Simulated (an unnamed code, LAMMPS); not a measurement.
## Liquid 80SiO2-20Li2O (mol %) at 1800 K (75 atoms): cost and accuracy of settings

Aim: see how far forces, energy, pressure and gap of liquid 80SiO2-20Li2O (mol %) at 1800 K (75 atoms) move when the settings change, and what each change costs. A setting counts as converged where the r.m.s. difference of forces stays under 1 % of the r.m.s. force.

Method: Kohn-Sham DFT, PBE, PAW (set soft_2), plane waves, in the unnamed code.

## 1. The starting structure

The cell holds 75 atoms: 20 Si, 10 Li and 45 O. Its edges and angles: a = 9.974 Å, b = 9.974 Å, c = 9.974 Å, α = 90.0°, β = 90.0°, γ = 90.0°. 75 atoms (20 Si, 10 Li, 45 O) placed at random at 2.26 g/cm³, melted at 4000 K for 10 ps at fixed volume with the Morse and Coulomb pair potential with partial charges (Pedone, Malavasi, Menziani, Cormack and Segre, J. Phys. Chem. B 110, 11780 (2006)). Snapshot at the end of a hold of 10 ps at 1800 K and fixed volume.

Limits known from the start: The network of bonds at the start is that of the classical potential that made the cell, and needn't be the one that DFT or experiment would give. Only the Γ point is sampled in the main run, in a cell whose shortest periodic width is 10 Å.

## 2. Making the structure

A classical potential supplies the starting structure, since it reaches far longer times than DFT.

This step: classical MD, Morse and Coulomb pair potential with partial charges (Pedone, Malavasi, Menziani, Cormack and Segre, J. Phys. Chem. B 110, 11780 (2006)) (LAMMPS 22 Jul 2025 - Update 4).

The input, in.lmp:

```
# melt-quench of Si20Li10O45
units metal
atom_style charge
boundary p p p
region box block 0 9.9741 0 9.9741 0 9.9741
create_box 3 box
mass 1 28.0850   # Si
mass 2 6.9400   # Li
mass 3 15.9990   # O
create_atoms 1 random 20 551751 NULL overlap 1.5 maxtry 2000
create_atoms 2 random 10 551758 NULL overlap 1.5 maxtry 2000
create_atoms 3 random 45 551765 NULL overlap 1.5 maxtry 2000
pair_style hybrid/overlay pedone 5.5 coul/long 8.0
pair_coeff * * coul/long
pair_coeff 1 3 pedone 0.340554 2.006700 2.100000 1   # Si-O
pair_coeff 2 3 pedone 0.001114 3.429506 2.681360 1   # Li-O
pair_coeff 3 3 pedone 0.042395 1.379316 3.618701 22   # O-O
set type 1 charge 2.4
set type 2 charge 0.6
set type 3 charge -1.2
kspace_style pppm 1.0e-4
neigh_modify delay 0 every 1 check yes
thermo_style custom step time temp pe press density
thermo_modify norm yes
timestep 0.002
thermo 100
min_style cg
minimize 1e-4 1e-4 200 2000
reset_timestep 0
velocity all create 4000 551752 mom yes dist gaussian
fix lim all nve/limit 0.05
fix lan all langevin 4000 4000 0.2 551753 zero yes
thermo 500
run 1000 post no
# [... 19 lines left out ...]
fix md all nvt temp 1800 300 0.2
run 37500 post no
unfix md
thermo 1666
fix md all npt temp 300 300 0.2 iso 0 0 2
run 5000 post no
unfix md
write_dump all custom glass.dump id type xs ys zs modify sort id
```

Launch:

```
$ lmp -in in.lmp -log none -nocite
```

Numbers of over 12 decimals in the logs are rounded to 6 here.

The log of the run:

```text
LAMMPS (22 Jul 2025 - Update 4)
Created orthogonal box = (0 0 0) to (9.9741 9.9741 9.9741)
Created 20 atoms
Created 10 atoms
Created 45 atoms
PPPM initialization ...
  G vector (1/distance) = 0.3904431
  grid = 12 12 12
  estimated relative force accuracy = 3.8926632e-05
   Step          Time           Temp          PotEng         Press         Density
         0   0              0             -4.22227        607901.6       2.2610019
        97   0.194          0             -14.89473      -22957.287      2.2610019
97 steps with 75 atoms
Minimization stats:
  Stopping criterion = energy tolerance
  Energy initial, next-to-last, final =
     -4.22226996643871    -14.89381447026  -14.8947303609742
  Force two-norm initial, final = 259.86332 1.9901839
  Iterations, force evaluations = 97 139
   Step          Time           Temp          PotEng         Press         Density
         0   0              4000          -14.89473       18229.157      2.2610019
       500   1              2004.691      -14.746555     -2284.0346      2.2610019
      1000   2              1838.5866     -14.741016     -652.59762      2.2610019
1000 steps with 75 atoms
   Step          Time           Temp          PotEng         Press         Density
[... 2 lines left out ...]
      2499   4.998          4039.7699     -14.516495      41180.444      2.2610019
      3332   6.664          4002.5117     -14.214291      35081.999      2.2610019
      4165   8.33           4398.4943     -14.41944       20545.878      2.2610019
      4998   9.996          3921.1528     -14.409081      33955.188      2.2610019
      5831   11.662         3701.1917     -14.307865      31621.51       2.2610019
[... 1 line left out ...]
5000 steps with 75 atoms
   Step          Time           Temp          PotEng         Press         Density
[... 5 lines left out ...]
5000 steps with 75 atoms
   Step          Time           Temp          PotEng         Press         Density
[... 6 lines left out ...]
5000 steps with 75 atoms
== T1800: mean square displacement over the hold 6.11 A^2
   Step          Time           Temp          PotEng         Press         Density
[... 12 lines left out ...]
37500 steps with 75 atoms
   Step          Time           Temp          PotEng         Press         Density
[... 1 line left out ...]
     54978   109.956        293.04761     -15.01498       909.60133      2.4099458
     56644   113.288        302.11914     -15.018338      17864.07       2.4374831
     58310   116.62         328.11799     -15.018636     -839.33862      2.4252523
     58500   117            263.05572     -15.022231      6607.9126      2.4304865
5000 steps with 75 atoms
```

## 3. Plane-wave single point

The first run fixes the reference, at a cutoff of 420 eV.

The input, input.yaml:

```yaml
crystal:
  lattice:
    - [9.9741, 0.0, 0.0]
    - [0.0, 9.9741, 0.0]
    - [0.0, 0.0, 9.9741]
  atoms:
    - { symbol: Si, position: [0.21608, 0.44659, 0.52536] }
    - { symbol: Si, position: [0.20437, 0.34253, 0.97421] }
    - { symbol: Si, position: [0.72968, 0.59302, 0.14623] }
    - { symbol: Si, position: [0.90966, 0.05244, 0.9657] }
    - { symbol: Si, position: [0.17635, 0.07561, 0.83142] }
    - { symbol: Si, position: [0.93181, 0.82351, 0.16948] }
    - { symbol: Si, position: [0.63645, 0.95798, 0.88182] }
    - { symbol: Si, position: [0.35394, 0.88839, 0.9991] }
    - { symbol: Si, position: [0.30246, 0.99268, 0.26999] }
    - { symbol: Si, position: [0.83265, 0.2726, 0.18852] }
    - { symbol: Si, position: [0.03099, 0.66729, 0.40123] }
    - { symbol: Si, position: [0.05024, 0.56299, 0.7786] }
    - { symbol: Si, position: [0.62551, 0.65106, 0.43614] }
    - { symbol: Si, position: [0.53309, 0.23976, 0.19504] }
    - { symbol: Si, position: [0.61966, 0.0886, 0.59901] }
    - { symbol: Si, position: [0.33402, 0.69032, 0.78378] }
    - { symbol: Si, position: [0.51215, 0.44892, 0.95749] }
    - { symbol: Si, position: [0.51096, 0.37556, 0.47874] }
    - { symbol: Si, position: [0.42523, 0.86958, 0.52577] }
    - { symbol: Si, position: [0.11903, 0.28227, 0.28076] }
    - { symbol: Li, position: [0.83463, 0.53486, 0.54234] }
    - { symbol: Li, position: [0.84896, 0.75138, 0.66512] }
    - { symbol: Li, position: [0.13794, 0.9227, 0.58022] }
    - { symbol: Li, position: [0.88203, 0.08758, 0.38723] }
    - { symbol: Li, position: [0.65849, 0.58886, 0.76491] }
    - { symbol: Li, position: [0.80079, 0.19637, 0.77613] }
    - { symbol: Li, position: [0.72389, 0.64517, 0.89947] }
    - { symbol: Li, position: [0.5181, 0.25494, 0.83952] }
    - { symbol: Li, position: [0.89273, 0.8993, 0.50086] }
    - { symbol: Li, position: [0.14545, 0.61712, 0.11803] }
    - { symbol: O, position: [0.91558, 0.18075, 0.06313] }
    - { symbol: O, position: [0.1798, 0.32239, 0.13316] }
    - { symbol: O, position: [0.90533, 0.56557, 0.75524] }
    - { symbol: O, position: [0.59145, 0.57472, 0.02817] }
    - { symbol: O, position: [0.21351, 0.57857, 0.4398] }
    - { symbol: O, position: [0.97734, 0.91294, 0.04156] }
    - { symbol: O, position: [0.50167, 0.9531, 0.97945] }
    - { symbol: O, position: [0.87174, 0.90985, 0.29897] }
    - { symbol: O, position: [0.23782, 0.08752, 0.69331] }
    - { symbol: O, position: [0.51528, 0.75632, 0.45807] }
    - { symbol: O, position: [0.19353, 0.10994, 0.27552] }
    - { symbol: O, position: [0.60057, 0.49993, 0.49291] }
    - { symbol: O, position: [0.37197, 0.81172, 0.66393] }
    - { symbol: O, position: [0.61905, 0.06719, 0.76412] }
    - { symbol: O, position: [0.95873, 0.25351, 0.28737] }
    - { symbol: O, position: [0.50026, 0.00181, 0.54439] }
    - { symbol: O, position: [0.96394, 0.53899, 0.4155] }
    - { symbol: O, position: [0.02951, 0.76827, 0.5332] }
    - { symbol: O, position: [0.16238, 0.33815, 0.41638] }
    - { symbol: O, position: [0.44005, 0.11321, 0.22846] }
    - { symbol: O, position: [0.31194, 0.8985, 0.1475] }
    - { symbol: O, position: [0.65049, 0.40368, 0.86495] }
    - { symbol: O, position: [0.77678, 0.05704, 0.58255] }
    - { symbol: O, position: [0.70645, 0.2078, 0.22748] }
    - { symbol: O, position: [0.04378, 0.72798, 0.24019] }
    - { symbol: O, position: [0.49692, 0.33374, 0.32581] }
    - { symbol: O, position: [0.6777, 0.62957, 0.2947] }
    - { symbol: O, position: [0.44556, 0.59597, 0.79685] }
    - { symbol: O, position: [0.20436, 0.20848, 0.91173] }
    - { symbol: O, position: [0.09048, 0.47005, 0.92478] }
    - { symbol: O, position: [0.35274, 0.76694, 0.92946] }
    - { symbol: O, position: [0.7867, 0.43294, 0.16637] }
    - { symbol: O, position: [0.23199, 0.97419, 0.9131] }
    - { symbol: O, position: [0.77043, 0.01214, 0.94619] }
    - { symbol: O, position: [0.74133, 0.71033, 0.53295] }
    - { symbol: O, position: [0.5235, 0.31147, 0.06456] }
    - { symbol: O, position: [0.36526, 0.39694, 0.56597] }
    - { symbol: O, position: [0.35145, 0.41815, 0.94958] }
    - { symbol: O, position: [0.81984, 0.71608, 0.09998] }
    - { symbol: O, position: [0.58569, 0.24982, 0.52933] }
    - { symbol: O, position: [0.97672, 0.08679, 0.81679] }
    - { symbol: O, position: [0.31343, 0.91804, 0.41688] }
    - { symbol: O, position: [0.13719, 0.47972, 0.66006] }
    - { symbol: O, position: [0.67684, 0.81733, 0.81835] }
    - { symbol: O, position: [0.16528, 0.68551, 0.79552] }
kpoints:
  mp_grid: { grid: [1, 1, 1] }
hamiltonian:
  xc: pbe
scf:
  occupations: { method: fermi_dirac, width: 0.05 }
output:
  forces: true
  stress: true
  populations: true
  dos:
    method: { smearing: { sigma: 0.1 } }
    de: 0.1
    projected: { site_lists: { Li: [Li], O: [O], Si: [Si] } }
  eigenvalues: true
  write_density: true
  write_potential: true
  volumetric_format: npy
  elf: true
```

Launch:

```
$ dft run input.yaml --threads 4 --pin off --max-ram 8192MiB --backend cpu --events-out ev --progress --plain --runs-dir out
```

The log of the run:

```text
Engine: dft, x86_64-unknown-linux-gnu
Pseudopotentials: kind: paw
Pseudopotential: Si, paw, valence charge 4, recommended cutoff 420 eV (normal), Si.paw
Pseudopotential: Li, paw, valence charge 3, recommended cutoff 420 eV (normal), Li.paw
Pseudopotential: O, paw, valence charge 6, recommended cutoff 420 eV (normal), O.paw
[... 5 lines on functional and potentials left out ...]
Crystal: 75 atoms, lattice volume = 992.250 Å³
Basis set: ecut = 420 eV, 19381 PW (Γ), exchange–correlation on 144×144×144 points (8 copies of the dense FFT grid, shifted against one another)
Bands: 265, of which v1, the nominal top of the filled ones, is band 190 counted from 1 (189 counted from 0)
Symmetry: 1 space group operations
Space group: P1 (ITA 1), of the structure as read, at distance tolerance 1.0e-4 Å
k-points: 1
[... 7 lines on functional and potentials left out ...]
Initial density: superposition of atomic densities (neutral atoms: chi_scale 0, normalization atom), corrected by the library's trained network
Initial wavefunctions: pseudopotential atomic-orbital guess
Functional: x = pbe(κ = 0.804, μ = 0.219515), c = pbe(β = 0.066725)
SCF iter   1: F=—  HF=-40355.877783 eV  |F-HF|=—  |Δ(HF+E_count)|=         —  Δρ=2.67e-3  dr2=8.89e-2  ethr=1.77e-3  ⟨swp⟩=6.0  Hψ=1263  notcnv=0  defer=42
preconditioner: auto → Resta (q_TF=auto, 2.325 Å⁻¹)  ε∞=3.0  [insulator: Δε(μ)=3.086 eV  Ē_g=15.624 eV  σ=0.050 eV  W_gap=1.00  n_scr=202 (ndim 8)  ℏωp=22.4 eV  f_vac=0.168  D(μ)=0.00/eV (n_scr^D=0)  ε∞_Penn≈3.0]
SCF iter   2: F=—  HF=-40355.870782 eV  |F-HF|=—  |Δ(HF+E_count)|=   7.00e-3  Δρ=1.40e-3  dr2=2.22e-2  ethr=2.34e-5  ⟨swp⟩=2.0  Hψ=427  notcnv=0  defer=66
SCF iter   3: F=—  HF=-40355.871090 eV  |F-HF|=—  |Δ(HF+E_count)|=   3.08e-4  Δρ=6.56e-4  dr2=6.20e-3  ethr=5.83e-6  ⟨swp⟩=2.0  Hψ=339  notcnv=0  defer=66
SCF iter   4: F=—  HF=-40355.870497 eV  |F-HF|=—  |Δ(HF+E_count)|=   5.93e-4  Δρ=1.99e-4  dr2=4.57e-4  ethr=1.63e-6  ⟨swp⟩=2.0  Hψ=339  notcnv=0  defer=66
SCF iter   5: F=—  HF=-40355.870554 eV  |F-HF|=—  |Δ(HF+E_count)|=   5.76e-5  Δρ=1.33e-4  dr2=1.49e-4  ethr=1.20e-7  ⟨swp⟩=2.0  Hψ=340  notcnv=0  defer=66
SCF iter   6: F=—  HF=-40355.870515 eV  |F-HF|=—  |Δ(HF+E_count)|=   3.97e-5  Δρ=3.19e-5  dr2=9.53e-6  ethr=3.93e-8  ⟨swp⟩=2.0  Hψ=340  notcnv=0  defer=66
SCF iter   7: F=—  HF=-40355.871561 eV  |F-HF|=—  |Δ(HF+E_count)|=   1.05e-3  Δρ=1.58e-5  dr2=2.29e-6  ethr=2.51e-9  ⟨swp⟩=2.0  Hψ=455  notcnv=0  defer=66
SCF iter   8: F=—  HF=-40355.871561 eV  |F-HF|=—  |Δ(HF+E_count)|=   8.34e-7  Δρ=6.39e-6  dr2=3.89e-7  ethr=6.04e-10  ⟨swp⟩=2.0  Hψ=340  notcnv=0  defer=66
SCF iter   9: F=-40355.871562 eV  HF=-40355.871562 eV  |F-HF|=1.27e-8  |Δ(HF+E_count)|=   1.47e-7  Δρ=2.23e-6  dr2=5.01e-8  ethr=2.63e-11  ⟨swp⟩=20.0  Hψ=2302  notcnv=0
SCF 1 converged in 9 iterations: F = -40355.871562 eV  dr2 = 5.01e-8
  greatest PAW one-centre occupation: 1.000 electrons in one spin orbital (limit 2), on the Li atom at site 20 (counted from 0), in its partial waves of l = 0
SCF converged after 9 iterations
Free energy (F): -40355.871562 eV
Harris-Foulkes:  -40355.871562 eV  (|F-HF|=1.27e-8)
Internal energy: -40355.871562 eV  (E = F + TS)
E sigma→0 (E₀):  -40355.871562 eV
Fermi energy:    4.737046 eV
--- Per-component energies (eV) ---
  E_band       = -2536.847655
  E_kinetic    = 9159.883164
  E_local      = -26340.070999  (includes V_loc(G=0)·N_el)
  E_nonlocal   = 2326.782842
  E_hartree    = 9758.900079
  E_xc         = -4571.623229
  E_vxc        = -5363.186759  (∫ρ·V_xc dr)
  E_paw        = -17626.258572  (= ΣΔE_a)
  E_vpaw       = -1838.174452  (= ΣTr[D̂ρ^β])
  E_aug_tail   = 0.115008  (compensation charges beyond the density's cutoff)
  E_ewald      = -13063.599855
  E_smearing   = -0.000000  (= −TS)
  E_closure    = -0.000000  (closes the sum)
  Σ components = -40355.871562   (vs F -40355.871562, Δ=0.00e0)
--- Forces (eV/Å), atoms counted from 1 ---
  atom   1  Si     0.34407496     1.11264528    -0.10661126
  atom   2  Si    -0.82548328     7.55084163     1.02108219
  atom   3  Si    -2.53837555    -3.72754816     1.28631638
  atom   4  Si     7.57058215     0.19728018     1.59504207
  atom   5  Si    -5.95907947     6.44097230    -6.67266928
  atom   6  Si    -2.43426112     3.02296224     2.32927446
  atom   7  Si    -1.58743640    -3.51091113    -0.68248125
  atom   8  Si    -0.11096980    11.27020096     0.94106581
  atom   9  Si     2.23370191     5.75873202     2.44361229
  atom  10  Si     5.13650860     3.19814635    -4.77434481
  atom  11  Si     6.14474205     4.30445004     2.24001894
  atom  12  Si     9.92731729    -2.60474489     0.99564291
  atom  13  Si     2.32862512     0.85244160     4.54404898
  atom  14  Si     0.67791472    -2.95073086     7.18995256
[...]
atom  74  O      0.36940834    -1.88753162     0.01994907
  atom  75  O     -0.39676090    -0.13649395    -0.26070362
  max |Σ_I F_I| component: 3.27e-5 eV/Å
--- Stress (GPa, compression-positive) ---
        4.195497       3.229867       2.183548
        3.229867       8.330112       2.294790
        2.183546       2.294784       7.101570
  P = ⅓ Tr σ = 6.5424 GPa (65.424 kbar)
--- Band table (eV) ---
  k-point 0: bands = ["-43.3699", "-43.3536", "-42.6807", "-42.6670", [... 249 levels ...], "12.6779", "12.7179", "12.7614", "12.8741", "12.9697", "13.0412", "13.0808", "13.1161", "13.2054", "13.2533", "13.3199", "13.3691"]
--- Löwdin populations: 75 sites ---
  site symbol       q [e]
     0     Si      2.2377
     1     Si      2.2437
     2     Si      2.2886
[...]
74      O      6.7853
  spilling = 0.013177 (of n_electrons = 380.000000)
```

Run time: 9.5 s. Hardware: 4 threads of Intel Xeon 6975P-C (Granite Rapids), shared host; peak memory 1.2 GiB; 31 s of CPU time.

Read from the output:

```
free energy                                      : -40355.8716 eV
free energy per atom                             : -538.0783 eV/atom
SCF cycles                                       : 9
pressure                                         : 6.542 GPa
r.m.s. force component                           : 2.865 eV/Å
longest force                                    : 12.75 eV/Å
Fermi energy                                     : 4.737 eV
gap (highest filled to lowest empty level) : 3.08 eV
spilling of the projection                       : 0.01318
```

The r.m.s. force component of 2.9 eV/Å and the pressure of 6.5 GPa set the scale for the differences below.

## 4. Cutoff 300 eV

The basis is cut, and this run measures the price in accuracy. It goes from 420 to 300 eV.

input.yaml, as its differences from that of step 3:

```diff
@@ -16,3 +16,3 @@
   stress: true
-  populations: true
+  populations: intrinsic
   dos:
@@ -22,5 +22,3 @@
   eigenvalues: true
-  write_density: true
-  write_potential: true
-  volumetric_format: npy
-  elf: true
+basis:
+  ecutwfc: "300 eV"
```

The log of the run:

```text
Warning: basis.ecutwfc = 300 eV is below the records' recommended 420 eV, and the density's cutoff is lower with it unless basis.ecutrho_ratio is high enough to keep the records' density cutoff: compare with a run at a higher cutoff
[...]
Crystal: 75 atoms, lattice volume = 992.250 Å³
Basis set: ecut = 300 eV, 11753 PW (Γ), exchange–correlation on 120×120×120 points (8 copies of the dense FFT grid, shifted against one another)
Bands: 265, of which v1, the nominal top of the filled ones, is band 190 counted from 1 (189 counted from 0)
Symmetry: 1 space group operations
[...]
k-points: 1
[...]
SCF iter   1: F=—  HF=-40335.797897 eV  |F-HF|=—  |Δ(HF+E_count)|=         —  Δρ=1.73e-2  dr2=7.84e-1  ethr=1.77e-3  ⟨swp⟩=6.0  Hψ=1176  notcnv=0  defer=35
[...]
SCF iter  10: F=-40335.829213 eV  HF=-40335.829213 eV  |F-HF|=1.47e-8  |Δ(HF+E_count)|=   8.27e-8  Δρ=2.30e-6  dr2=5.04e-8  ethr=2.63e-11  ⟨swp⟩=16.0  Hψ=1597  notcnv=0
SCF 1 converged in 10 iterations: F = -40335.829213 eV  dr2 = 5.04e-8
[...]
SCF converged after 10 iterations
Free energy (F): -40335.829213 eV
[...]
Internal energy: -40335.829213 eV  (E = F + TS)
E sigma→0 (E₀):  -40335.829213 eV
Fermi energy:    4.714056 eV
[...]
--- Forces (eV/Å), atoms counted from 1 ---
  atom   1  Si     0.33232932     1.09371372    -0.09011083
  atom   2  Si    -0.85976728     7.55838611     0.96234773
  atom   3  Si    -2.58568554    -3.77876304     1.22464221
  atom   4  Si     7.52302012     0.14135935     1.60772026
  atom   5  Si    -6.00529385     6.32753629    -6.62035396
  atom   6  Si    -2.45628964     3.01200041     2.32927802
  atom   7  Si    -1.61218708    -3.51981936    -0.65719835
  atom   8  Si    -0.14449149    11.15862139     0.85718502
  atom   9  Si     2.30280326     5.80335965     2.41826266
  atom  10  Si     5.09583368     3.17962437    -4.81970739
  atom  11  Si     6.13233293     4.25409991     2.20357424
  atom  12  Si     9.89780897    -2.62346403     1.02359786
  atom  13  Si     2.30629005     0.85744106     4.50532549
  atom  14  Si     0.74942023    -2.94602373     7.15345054
[...]
atom  74  O      0.35746169    -1.91368459     0.01033195
  atom  75  O     -0.41268959    -0.11506442    -0.23612654
  max |Σ_I F_I| component: 3.73e-4 eV/Å
--- Stress (GPa, compression-positive) ---
        4.132455       3.243331       2.194629
        3.243331       8.293104       2.347060
        2.194626       2.347054       7.179076
  P = ⅓ Tr σ = 6.5349 GPa (65.349 kbar)
--- Band table (eV) ---
[...]
--- intrinsic populations: 75 sites ---
  site symbol       q [e]
     0     Si      2.2404
     1     Si      2.2456
     2     Si      2.2916
[...]
74      O      6.8884
  spilling = 0.000000 (of n_electrons = 380.000000)
```

The job ended after 6.1 s (4 threads; peak memory 0.83 GiB).

The program notes that the cutoff lies under the one recommended for these potentials.

Forces differ from the reference by 36 meV/Å r.m.s., 1.2 % of their size, over a tolerance of 1 %; the energy by +267 meV/atom and the gap by -0.034 eV. The setting is coarser than the default on purpose.

(Continued in part 2 of 3.)

[Logs are printed without paths, hosts, clocks, repeated set-up lines and the standing remarks that a program may print on its own settings, such as how far it seeks lower states.]

[Hosts, paths, dates, database ids (printed as entryN), source tags and the programs' standing remarks are cut or masked in the printed files.]
